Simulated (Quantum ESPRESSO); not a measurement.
# SrO: pressure against volume, fitted and tested on a withheld row

The database entry behind the starting cell differs from later determinations by our own check (about 0.5 % short), so it need not match the best structure at ambient conditions.

System: SrO, 1 Sr and 1 O in the cell, space group Fm-3m. From the study “SrO (Fm-3m): phonon deformation potentials, worked out”.

Method: DFT LDA, scalar-relativistic, plane waves, PseudoDojo norm-conserving pseudopotentials (Quantum ESPRESSO 7.5). Settings shared by all rows: cutoff 92 Ry, 8×8×8 k-mesh, fixed occupations, SCF threshold 1.00e-12 Ry.

Each row is one run; the cell is scaled evenly and the fractional positions agree within 0.0002.

The table, with one value held back (times on 4 MPI ranks of Arm Neoverse V1, shared host):

```
volume (Å³/atom)  pressure (GPa)   time
          15.231            7.45  8.7 s
          15.718               ?    9 s
          16.204            0.00  9.1 s
           16.69           -2.89  9.6 s
          17.176           -5.35  9.4 s
```

Q: Choose a law, fit it, and give the withheld pressure (volume = 15.718 Å³/atom).

**Law.** The bulk modulus is B = −dP/d ln V, and it changes with volume, so the pressure is fitted as a parabola in u = ln(V/16.204). In symbols, P = c0 + c1 u + c2 u², with pressure in GPa.

**Fit.** Least squares on 4 rows gives c0 = 0.010705, c1 = -105.585 and c2 = 234.5.

```csv
volume (Å³/atom),u,computed,fit,computed − fit
15.231,-0.061925,7.45,7.448,0.002
16.204,0,0.00,0.011,-0.011
16.69,0.029552,-2.89,-2.905,0.015
17.176,0.058255,-5.35,-5.344,-0.006
```

At V = 16.204, where u = 0, the slope gives B = −dP/d ln V = 106 GPa. The fit crosses zero pressure at u = 1.0e-4, V = 16.21 Å³/atom.

**Prediction.** At volume = 15.718 Å³/atom, u = -0.030452, so the law predicts 3.443 GPa. The computed value is 3.42 GPa, 0.023 below the prediction (0.7 % of it). The row lies between fitted rows, so this is an interpolation.

[Host names and launcher messages were left out of these logs when they were recorded.]

[Logs are printed without paths, hosts, clocks, repeated set-up lines and the standing remarks that a program may print on its own settings, such as how far it seeks lower states.]

[Hosts, paths, dates, database ids (printed as entryN), source tags and the programs' standing remarks are cut or masked in the printed files.]
